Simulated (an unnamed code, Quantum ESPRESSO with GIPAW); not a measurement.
**Shieldings and field gradients in KBF4 (Avogadrite)**

The task is to compute the NMR parameters of KBF4 (Avogadrite) site by site.

Method: DFT, PBEsol, plane-wave PAW (pslibrary 1.0.0 recipes), scalar-relativistic, GIPAW; a patched development version of the program, in Quantum ESPRESSO with GIPAW 8.0dev (patched build).

### 1. The starting structure

Symmetry: Pnma, No. 62, orthorhombic system. Conventional cell: a = 8.659 Å, b = 5.480 Å, c = 7.030 Å, α = 90.00°, β = 90.00°, γ = 90.00°. Nearest to K lie 12 F at 2.73 to 3.32 Å. Nearest to F lie 1 B at 1.42 Å and 3 K at 2.78 to 2.90 Å. Nearest to F lie 1 B at 1.40 Å and 3 K at 2.73 to 3.32 Å. Nearest to F lie 1 B at 1.41 Å and 3 K at 2.75 to 3.07 Å. Nearest to B lie 4 F at 1.40 to 1.42 Å. Farther neighbours and most contacts between anions are not listed.

The cell is an entry of the Crystallography Open Database; it need not be the form that is stable at ambient conditions.

This structure had its atoms relaxed beforehand (DFT, PBEsol, plane-wave PAW (pslibrary 1.0.0 recipes), Quantum ESPRESSO with GIPAW), starting from the database entry, since shieldings follow bond lengths closely.

### 2. Ground state

GIPAW is a response on top of the ground state, so the wavefunctions come first. Their errors pass straight into the induced current, hence the tight threshold. No empty states are asked for: the response is solved without them. The mesh has a spacing of 0.45 Å⁻¹ at most. The PAW files were made with ld1.x from the pslibrary 1.0.0 recipes, with GIPAW reconstruction switched on (the recipe of F slightly mended, as the packaged one fails to give a sound file).

Contents of scf.in:

```
&control
  calculation = 'scf'
  prefix = 'x'
  outdir = './tmp/'
  pseudo_dir = './'
/
&system
  ibrav = 0
  nat = 24
  ntyp = 3
  ecutwfc = 55
  ecutrho = 330
  nbnd = 80
/
&electrons
  conv_thr = 1.0d-10
  mixing_beta = 0.7
  electron_maxstep = 100
/
ATOMIC_SPECIES
  K 39.098 K.pbesol-spn-kjpaw_psl.1.0.0-gipaw.UPF
  F 18.998 F.pbesol-n-kjpaw_psl.1.0.0-gipaw.UPF
  B 10.810 B.pbesol-n-kjpaw_psl.1.0.0-gipaw.UPF
CELL_PARAMETERS angstrom
  8.65880000 0.00000000 0.00000000
  0.00000000 5.48000000 0.00000000
  0.00000000 0.00000000 7.02990000
ATOMIC_POSITIONS crystal
  K 0.81539988 0.75000000 0.83921357
  K 0.68460012 0.25000000 0.33921357
  K 0.31539988 0.75000000 0.66078643
  K 0.18460012 0.25000000 0.16078643
  F 0.07752457 0.46018808 0.80624050
  F 0.42247543 0.53981192 0.30624050
  F 0.57752457 0.03981192 0.69375950
  F 0.92247543 0.96018808 0.19375950
  F 0.92247543 0.53981192 0.19375950
  F 0.57752457 0.46018808 0.69375950
  F 0.42247543 0.96018808 0.30624050
  F 0.07752457 0.03981192 0.80624050
  F 0.08343743 0.75000000 0.39686183
  F 0.41656257 0.25000000 0.89686183
  F 0.58343743 0.75000000 0.10313817
  F 0.91656257 0.25000000 0.60313817
  F 0.81907279 0.75000000 0.44739120
  F 0.68092721 0.25000000 0.94739120
  F 0.31907279 0.75000000 0.05260880
  F 0.18092722 0.25000000 0.55260880
  B 0.93762063 0.75000000 0.31038007
  B 0.56237937 0.25000000 0.81038007
  B 0.43762063 0.75000000 0.18961993
  B 0.06237937 0.25000000 0.68961993
K_POINTS automatic
  2 3 2 0 0 0
```

Command:

```sh
mpirun -np 4 pw.x -nk 4 -in scf.in > scf.out
```

What it wrote:

```text
using ibrav=0 with symmetry is DISCOURAGED, use correct ibrav instead

     bravais-lattice index     =            0
     lattice parameter (alat)  =      16.3628  a.u.
     unit-cell volume          =    2251.0442 (a.u.)^3
     number of atoms/cell      =           24
     number of atomic types    =            3
     number of electrons       =       160.00
     number of Kohn-Sham states=           80
     kinetic-energy cutoff     =      55.0000  Ry
     charge density cutoff     =     330.0000  Ry
     scf convergence threshold =      1.0E-10
     mixing beta               =       0.7000
     number of iterations used =            8  plain     mixing
     Exchange-correlation= SLA-PW-PSX-PSC
                           (   1   4  10   8   0   0   0)
[...]
K                 9.00    39.09800     K ( 1.00)
     F                 7.00    18.99800     F ( 1.00)
     B                 3.00    10.81000     B ( 1.00)

      8 Sym. Ops., with inversion, found ( 6 have fractional translation)
[...]
number of k points=     8
[...]
Dense  grid:   227793 G-vectors     FFT dimensions: (  96,  60,  80)

     Smooth grid:   124207 G-vectors     FFT dimensions: (  80,  50,  64)

     Check: negative core charge=   -0.000003

     Initial potential from superposition of free atoms

     starting charge     159.9246, renormalised to     160.0000
     Starting wfcs are  112 randomized atomic wfcs

     Self-consistent Calculation

     iteration #  1     ecut=    55.00 Ry     beta= 0.70
     Davidson diagonalization with overlap
     ethr =  1.00E-02,  avg # of iterations =  2.0

     total energy              =   -1432.69429018 Ry
     estimated scf accuracy    <       1.65911885 Ry

     iteration #  2     ecut=    55.00 Ry     beta= 0.70
     Davidson diagonalization with overlap
     ethr =  1.04E-03,  avg # of iterations =  3.0

     total energy              =   -1433.20086251 Ry
     estimated scf accuracy    <       1.17312967 Ry

     iteration #  3     ecut=    55.00 Ry     beta= 0.70
     Davidson diagonalization with overlap
     ethr =  7.33E-04,  avg # of iterations =  2.0

     total energy              =   -1433.40577168 Ry
     estimated scf accuracy    <       0.01290234 Ry

[...]
total energy              =   -1433.41457668 Ry
[...]
iteration # 12     ecut=    55.00 Ry     beta= 0.70
     Davidson diagonalization with overlap
     ethr =  1.34E-12,  avg # of iterations =  3.0

     total energy              =   -1433.41457668 Ry
     estimated scf accuracy    <          1.0E-10 Ry

     iteration # 13     ecut=    55.00 Ry     beta= 0.70
     Davidson diagonalization with overlap
     ethr =  1.00E-13,  avg # of iterations =  2.0

     End of self-consistent calculation
     [one-electron energies left out]

!    total energy              =   -1433.41457668 Ry
     total all-electron energy =     -8198.378222 Ry
     estimated scf accuracy    <          3.1E-12 Ry

     The total energy is the sum of the following terms:
     one-electron contribution =    -537.72817588 Ry
     hartree contribution      =     353.39176206 Ry
     xc contribution           =    -208.10861767 Ry
     ewald contribution        =    -633.96007479 Ry
     one-center paw contrib.   =    -407.00947039 Ry

     convergence has been achieved in  13 iterations
[...]
JOB DONE.
```

Run time: 1.9 min. Hardware: 4 MPI ranks of Arm Neoverse V1, shared host; peak memory 1.9 GiB.

It converged in 13 cycles to an estimated accuracy of 3e-12 Ry, on 8 irreducible k-points.

### 3. GIPAW: job nmr

The job finds the current that a weak uniform field induces (applied as a long wave, q_gipaw) and the field that this current makes at each nucleus. On atoms with p or d valence electrons much of the paramagnetic part arises close to the nucleus, where the PAW partial waves rebuild the true states. pawproj makes the reconstruction use the PAW data sets' own projectors.

Contents of nmr.in:

```
&inputgipaw
  job = 'nmr'
  prefix = 'x'
  tmp_dir = './tmp/'
  restart_mode = 'from_scratch'
  verbosity = 'low'
  q_gipaw = 0.01
  spline_ps = .true.
  conv_threshold = 1.0d-11
  use_nmr_macroscopic_shape = .false.
  pawproj(1) = .true.
  pawproj(2) = .true.
  pawproj(3) = .true.
/
```

Command:

```sh
mpirun -np 4 gipaw.x -in nmr.in > nmr.out
```

What it wrote:

```text
[banner, memory and clock lines left out]
[a note of our patched build left out]

     Parallelizing q-star over 1 images

     IMPORTANT: XC functional enforced from input :
     Exchange-correlation= PBESOL
                           (   1   4  10   8   0   0   0)
     Any further DFT definition will be discarded
     Please, verify this is what you really want

     Check: negative core charge=   -0.000003
[...]
projs nearly linearly dependent: l=0  n1,n2= 1, 2  s=  0.99583929
[...]
alpha_pv=     49.9524 eV

     spline_ps is .false., expect some extrapolation errors

     q-space interpolation up to    66.00 Rydberg

     GIPAW job: nmr
     NMR macroscopic correction: no
[...]
Computing the magnetic susceptibility     isolve=0    ethr=  0.1000E-10
     Starting from scratch
     k-point #    1 of     8      pool #  1    cpu time:       2.0
[...]
End of magnetic susceptibility calculation

     f-sum rule (1st term):
          -141.0647          0.0000          0.0000
             0.0000       -141.0601          0.0000
             0.0000          0.0000       -141.0589

     f-sum rule (2nd term):
            -6.2044          0.0000          0.0000
             0.0000         -6.2098          0.0000
             0.0000          0.0000         -6.2119

     f-sum rule (should be  -147.2231):
          -147.2691          0.0000          0.0000
             0.0000       -147.2698          0.0000
             0.0000          0.0000       -147.2708

[... susceptibilities left out ...]
     Contributions to the NMR chemical shifts: -------------------------------

     Macroscopic shape contribution in ppm:                    0.00
             0.0000          0.0000          0.0000
             0.0000          0.0000          0.0000
             0.0000          0.0000          0.0000

     Core contribution in ppm:

     Atom  1  K   pos: (  0.815400  0.474662  0.681340)  core sigma:        1192.38
     Atom  2  K   pos: (  0.684600  0.158221  0.275400)  core sigma:        1192.38
     Atom  3  K   pos: (  0.315400  0.474662  0.536479)  core sigma:        1192.38
     Atom  4  K   pos: (  0.184600  0.158221  0.130539)  core sigma:        1192.38
     Atom  5  F   pos: (  0.077525  0.291245  0.654570)  core sigma:         305.83
     Atom  6  F   pos: (  0.422475  0.341637  0.248630)  core sigma:         305.83
     Atom  7  F   pos: (  0.577525  0.025196  0.563249)  core sigma:         305.83
     Atom  8  F   pos: (  0.922475  0.607686  0.157309)  core sigma:         305.83
     Atom  9  F   pos: (  0.922475  0.341637  0.157309)  core sigma:         305.83
     Atom 10  F   pos: (  0.577525  0.291245  0.563249)  core sigma:         305.83
     Atom 11  F   pos: (  0.422475  0.607686  0.248630)  core sigma:         305.83
     Atom 12  F   pos: (  0.077525  0.025196  0.654570)  core sigma:         305.83
     Atom 13  F   pos: (  0.083437  0.474662  0.322204)  core sigma:         305.83
     Atom 14  F   pos: (  0.416563  0.158221  0.728144)  core sigma:         305.83
[...]
Atom 19  F   pos: (  0.319073  0.474662  0.042712)  core sigma:         305.83
     Atom 20  F   pos: (  0.180927  0.158221  0.448652)  core sigma:         305.83
     Atom 21  B   pos: (  0.937621  0.474662  0.251991)  core sigma:         164.77
     Atom 22  B   pos: (  0.562379  0.158221  0.657931)  core sigma:         164.77
     Atom 23  B   pos: (  0.437621  0.474662  0.153948)  core sigma:         164.77
     Atom 24  B   pos: (  0.062379  0.158221  0.559888)  core sigma:         164.77

     Bare contribution in ppm:

     Atom  1  K   pos: (  0.815400  0.474662  0.681340)  bare sigma:         125.63
[...]
Atom  2  K   pos: (  0.684600  0.158221  0.275400)  bare sigma:         125.63
[...]
Atom  3  K   pos: (  0.315400  0.474662  0.536479)  bare sigma:         125.63
[...]
Atom  4  K   pos: (  0.184600  0.158221  0.130539)  bare sigma:         125.63
[...]
Atom  5  F   pos: (  0.077525  0.291245  0.654570)  bare sigma:          91.74
[...]
Atom  6  F   pos: (  0.422475  0.341637  0.248630)  bare sigma:          91.74
[...]
Atom  7  F   pos: (  0.577525  0.025196  0.563249)  bare sigma:          91.74
[...]
Atom  8  F   pos: (  0.922475  0.607686  0.157309)  bare sigma:          91.74
[...]
Atom  9  F   pos: (  0.922475  0.341637  0.157309)  bare sigma:          91.74
[...]
Atom 10  F   pos: (  0.577525  0.291245  0.563249)  bare sigma:          91.74
[...]
Atom 11  F   pos: (  0.422475  0.607686  0.248630)  bare sigma:          91.74
[...]
Atom 12  F   pos: (  0.077525  0.025196  0.654570)  bare sigma:          91.74
[...]
Atom 13  F   pos: (  0.083437  0.474662  0.322204)  bare sigma:          92.96
[...]
Atom 14  F   pos: (  0.416563  0.158221  0.728144)  bare sigma:          92.96
[...]
Atom 19  F   pos: (  0.319073  0.474662  0.042712)  bare sigma:          92.73
[...]
Atom 23  B   pos: (  0.437621  0.474662  0.153948)  para_oo sigma:          -0.20
[...]
Atom 24  B   pos: (  0.062379  0.158221  0.559888)  para_oo sigma:          -0.20
[...]
Paramagnetic US L_R Q_R contribution in ppm:

     Atom  1  K   pos: (  0.815400  0.474662  0.681340)  para_lq sigma:         104.33
[...]
Atom  2  K   pos: (  0.684600  0.158221  0.275400)  para_lq sigma:         104.33
[...]
Atom  3  K   pos: (  0.315400  0.474662  0.536479)  para_lq sigma:         104.33
[...]
Atom  4  K   pos: (  0.184600  0.158221  0.130539)  para_lq sigma:         104.33
[...]
Atom  5  F   pos: (  0.077525  0.291245  0.654570)  para_lq sigma:        -298.54
[...]
Atom  6  F   pos: (  0.422475  0.341637  0.248630)  para_lq sigma:        -298.54
[...]
Atom  7  F   pos: (  0.577525  0.025196  0.563249)  para_lq sigma:        -298.54
[...]
Atom  8  F   pos: (  0.922475  0.607686  0.157309)  para_lq sigma:        -298.54
[...]
Atom  9  F   pos: (  0.922475  0.341637  0.157309)  para_lq sigma:        -298.54
[...]
Atom 10  F   pos: (  0.577525  0.291245  0.563249)  para_lq sigma:        -298.54
[...]
Atom 11  F   pos: (  0.422475  0.607686  0.248630)  para_lq sigma:        -298.54
[...]
Atom 12  F   pos: (  0.077525  0.025196  0.654570)  para_lq sigma:        -298.54
[...]
Atom 13  F   pos: (  0.083437  0.474662  0.322204)  para_lq sigma:        -298.76
[...]
Atom 14  F   pos: (  0.416563  0.158221  0.728144)  para_lq sigma:        -298.76
[...]
Atom 19  F   pos: (  0.319073  0.474662  0.042712)  para_lq sigma:        -298.69
[...]
Atom 20  F   pos: (  0.180927  0.158221  0.448652)  para_lq sigma:        -298.69
[...]
Atom 21  B   pos: (  0.937621  0.474662  0.251991)  para_lq sigma:          -4.86
[...]
Atom 22  B   pos: (  0.562379  0.158221  0.657931)  para_lq sigma:          -4.86
[...]
Atom 23  B   pos: (  0.437621  0.474662  0.153948)  para_lq sigma:          -4.86
[...]
Atom 24  B   pos: (  0.062379  0.158221  0.559888)  para_lq sigma:          -4.86
[...]
Total NMR chemical shifts in ppm: ---------------------------------------
     (adopting the Simpson convention for anisotropy and asymmetry)-----------

     Atom  1  K   pos: (  0.815400  0.474662  0.681340)  Total sigma:        1228.60
          1235.0671          0.0000          1.5798
            -0.0000       1221.9791          0.0000
             1.7542         -0.0000       1228.7685

     K       1    anisotropy:     10.31    eta:    0.9272
[...]
Atom  2  K   pos: (  0.684600  0.158221  0.275400)  Total sigma:        1228.60
[... its tensor is left out ...]
     Atom  3  K   pos: (  0.315400  0.474662  0.536479)  Total sigma:        1228.60
[... its tensor is left out ...]
     Atom  4  K   pos: (  0.184600  0.158221  0.130539)  Total sigma:        1228.60
[... its tensor is left out ...]
     Atom  5  F   pos: (  0.077525  0.291245  0.654570)  Total sigma:         298.74
           282.5718          2.0297          0.5890
             2.0628        317.3173         22.2940
             1.2511         22.6507        296.3367

     F       5    anisotropy:     49.48    eta:    0.0238
[...]
Atom  6  F   pos: (  0.422475  0.341637  0.248630)  Total sigma:         298.74
[... its tensor is left out ...]
     Atom  7  F   pos: (  0.577525  0.025196  0.563249)  Total sigma:         298.74
[... its tensor is left out ...]
     Atom  8  F   pos: (  0.922475  0.607686  0.157309)  Total sigma:         298.74
[... its tensor is left out ...]
     Atom  9  F   pos: (  0.922475  0.341637  0.157309)  Total sigma:         298.74
[... its tensor is left out ...]
     Atom 10  F   pos: (  0.577525  0.291245  0.563249)  Total sigma:         298.74
[... its tensor is left out ...]
     Atom 11  F   pos: (  0.422475  0.607686  0.248630)  Total sigma:         298.74
[... its tensor is left out ...]
     Atom 12  F   pos: (  0.077525  0.025196  0.654570)  Total sigma:         298.74
[... its tensor is left out ...]
     Atom 13  F   pos: (  0.083437  0.474662  0.322204)  Total sigma:         304.86
           335.8793          0.0000         30.9844
             0.0000        282.6040          0.0000
            30.7117          0.0000        296.0824

     F      13    anisotropy:     71.75    eta:    0.0697
[...]
Atom 14  F   pos: (  0.416563  0.158221  0.728144)  Total sigma:         304.86
[... its tensor is left out ...]
     Atom 15  F   pos: (  0.583437  0.474662  0.083736)  Total sigma:         304.86
[... its tensor is left out ...]
     Atom 16  F   pos: (  0.916563  0.158221  0.489675)  Total sigma:         304.86
[... its tensor is left out ...]
     Atom 17  F   pos: (  0.819073  0.474662  0.363228)  Total sigma:         303.92
           307.4289         -0.0000        -28.3267
            -0.0000        284.5897          0.0000
           -30.2302          0.0000        319.7365

     F      17    anisotropy:     59.37    eta:    0.0234
[...]
Atom 18  F   pos: (  0.680927  0.158221  0.769167)  Total sigma:         303.92
[... its tensor is left out ...]
     Atom 19  F   pos: (  0.319073  0.474662  0.042712)  Total sigma:         303.92
[... its tensor is left out ...]
     Atom 20  F   pos: (  0.180927  0.158221  0.448652)  Total sigma:         303.92
[... its tensor is left out ...]
     Atom 21  B   pos: (  0.937621  0.474662  0.251991)  Total sigma:          85.15
            86.9255         -0.0000          0.3498
            -0.0000         83.7012         -0.0000
             0.3470         -0.0000         84.8203

     B      21    anisotropy:      2.75    eta:    0.5800
[...]
Atom 22  B   pos: (  0.562379  0.158221  0.657931)  Total sigma:          85.15
[... its tensor is left out ...]
     Atom 23  B   pos: (  0.437621  0.474662  0.153948)  Total sigma:          85.15
[... its tensor is left out ...]
     Atom 24  B   pos: (  0.062379  0.158221  0.559888)  Total sigma:          85.15
[... its tensor is left out ...]
```

Run time: 24 min. Hardware: 4 MPI ranks; peak memory 1.3 GiB; 1.6 h of CPU time.

The f-sum rule is met to 0.048 of 147.2 (0.03 %). Converged shieldings require that this miss be small, but a small miss does not prove them.

From the symmetric part of each tensor, with principal values σ11 ≤ σ22 ≤ σ33: σ_iso is their mean, the span is σ33 − σ11 and the skew 3(σ_iso − σ22)/span. (gipaw.x prints an anisotropy in another convention.)

| site | atom no. | atoms in cell | σ_iso (ppm) | span (ppm) | skew |
| --- | --- | --- | --- | --- | --- |
| K | 1 | 4 | 1228.6 | 13.5 | 0.06 |
| F(1) | 5 | 8 | 298.7 | 49.9 | 0.97 |
| F(2) | 13 | 4 | 304.9 | 73.4 | 0.91 |
| F(3) | 17 | 4 | 303.9 | 59.8 | 0.97 |
| B | 21 | 4 | 85.1 | 3.3 | 0.35 |

The macroscopic shape term is switched off. For a spherical sample the valence susceptibility of this run would add about 8 ppm to every site, a rough estimate, since the susceptibility converges slowly and lacks part of the PAW terms. Differences within the crystal don't depend on it, but shieldings of different compounds can't be compared to better than a few ppm without it.

In this run the largest span is that of F(2) (site symmetry m), with principal values 279.3, 282.6 and 352.7 ppm. On F(1) the most shielded direction lies 4° off its short bond to B: a field along the bond can't mix the bonding orbital with those across it, so the paramagnetic term is smallest there. On F(2) the most shielded direction lies along its short bond to B: a field along the bond can't mix the bonding orbital with those across it, so the paramagnetic term is smallest there.

How the isotropic values are made up (ppm). The core part is that of the free atom's core; bare is the current of the smooth valence states; the last two are what the PAW spheres add to the diamagnetic and the paramagnetic current:

| site | core | bare | reconstruction, dia | reconstruction, para |
| --- | --- | --- | --- | --- |
| K | 1192.4 | 125.6 | -3.5 | -85.9 |
| F(1) | 305.8 | 91.7 | 43.3 | -142.2 |
| F(2) | 305.8 | 93.0 | 43.4 | -137.3 |
| F(3) | 305.8 | 92.7 | 43.3 | -138.0 |
| B | 164.8 | -46.8 | 2.9 | -35.7 |

[end of part 1 of 2]

[Banner, clock, file and message-heading lines were taken out of the pw.x and gipaw.x logs.]

[Logs are printed without paths, hosts, clocks, repeated set-up lines and the standing remarks that a program may print on its own settings, such as how far it seeks lower states.]

[Hosts, paths, dates, database ids (printed as entryN), source tags and the programs' standing remarks are cut or masked in the printed files.]

[Where no reference line passes its bar on scatter, no shift is given, so a measured shift of this compound may stand uncompared.]
